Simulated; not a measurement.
Computed results, one entry a study.

```cif
data_bef2
_symmetry_space_group_name_H-M 'I-43m'
_symmetry_Int_Tables_number 217
_cell_length_a 8.3862
_cell_length_b 8.3862
_cell_length_c 8.3862
_cell_angle_alpha 90.000
_cell_angle_beta 90.000
_cell_angle_gamma 90.000
_cell_volume 589.79
loop_
_atom_site_label
_atom_site_type_symbol
_atom_site_symmetry_multiplicity
_atom_site_Wyckoff_symbol
_atom_site_fract_x
_atom_site_fract_y
_atom_site_fract_z
_atom_site_occupancy
Be1 Be 12 d 0.50000 0.25000 0.00000 1
F1 F 24 g 0.54757 0.14389 0.14389 1
_calc_subject 'BeF2 (I-43m) as a reference phase'
_calc_method 'plane-wave PAW DFT, PBEsol; relaxation of a reference phase for chemical potentials; PAW set soft_1'
_calc_program 'unnamed code'
_calc_settings 'cutoff 420 eV, 5×5×5 k-mesh, smearing width 0.01 eV, PAW set soft 1'
_calc_cost '1 run, 53 s in all on 4 threads of Arm Neoverse N1, shared host (the runs of this entry)'
_calc_formation_energy_from_be_hcp_and_f_f2_molecule '-3.249 eV/atom'
_calc_volume_per_atom_start_and_end '15.80 and 16.38 Å³'
_calc_cell_vectors_at_the_end_lengths '7.263, 7.263, 7.263 Å'
```

[Logs are printed without paths, hosts, clocks, repeated set-up lines and the standing remarks that a program may print on its own settings, such as how far it seeks lower states.]

[Hosts, paths, dates, database ids (printed as entryN), source tags and the programs' standing remarks are cut or masked in the printed files.]
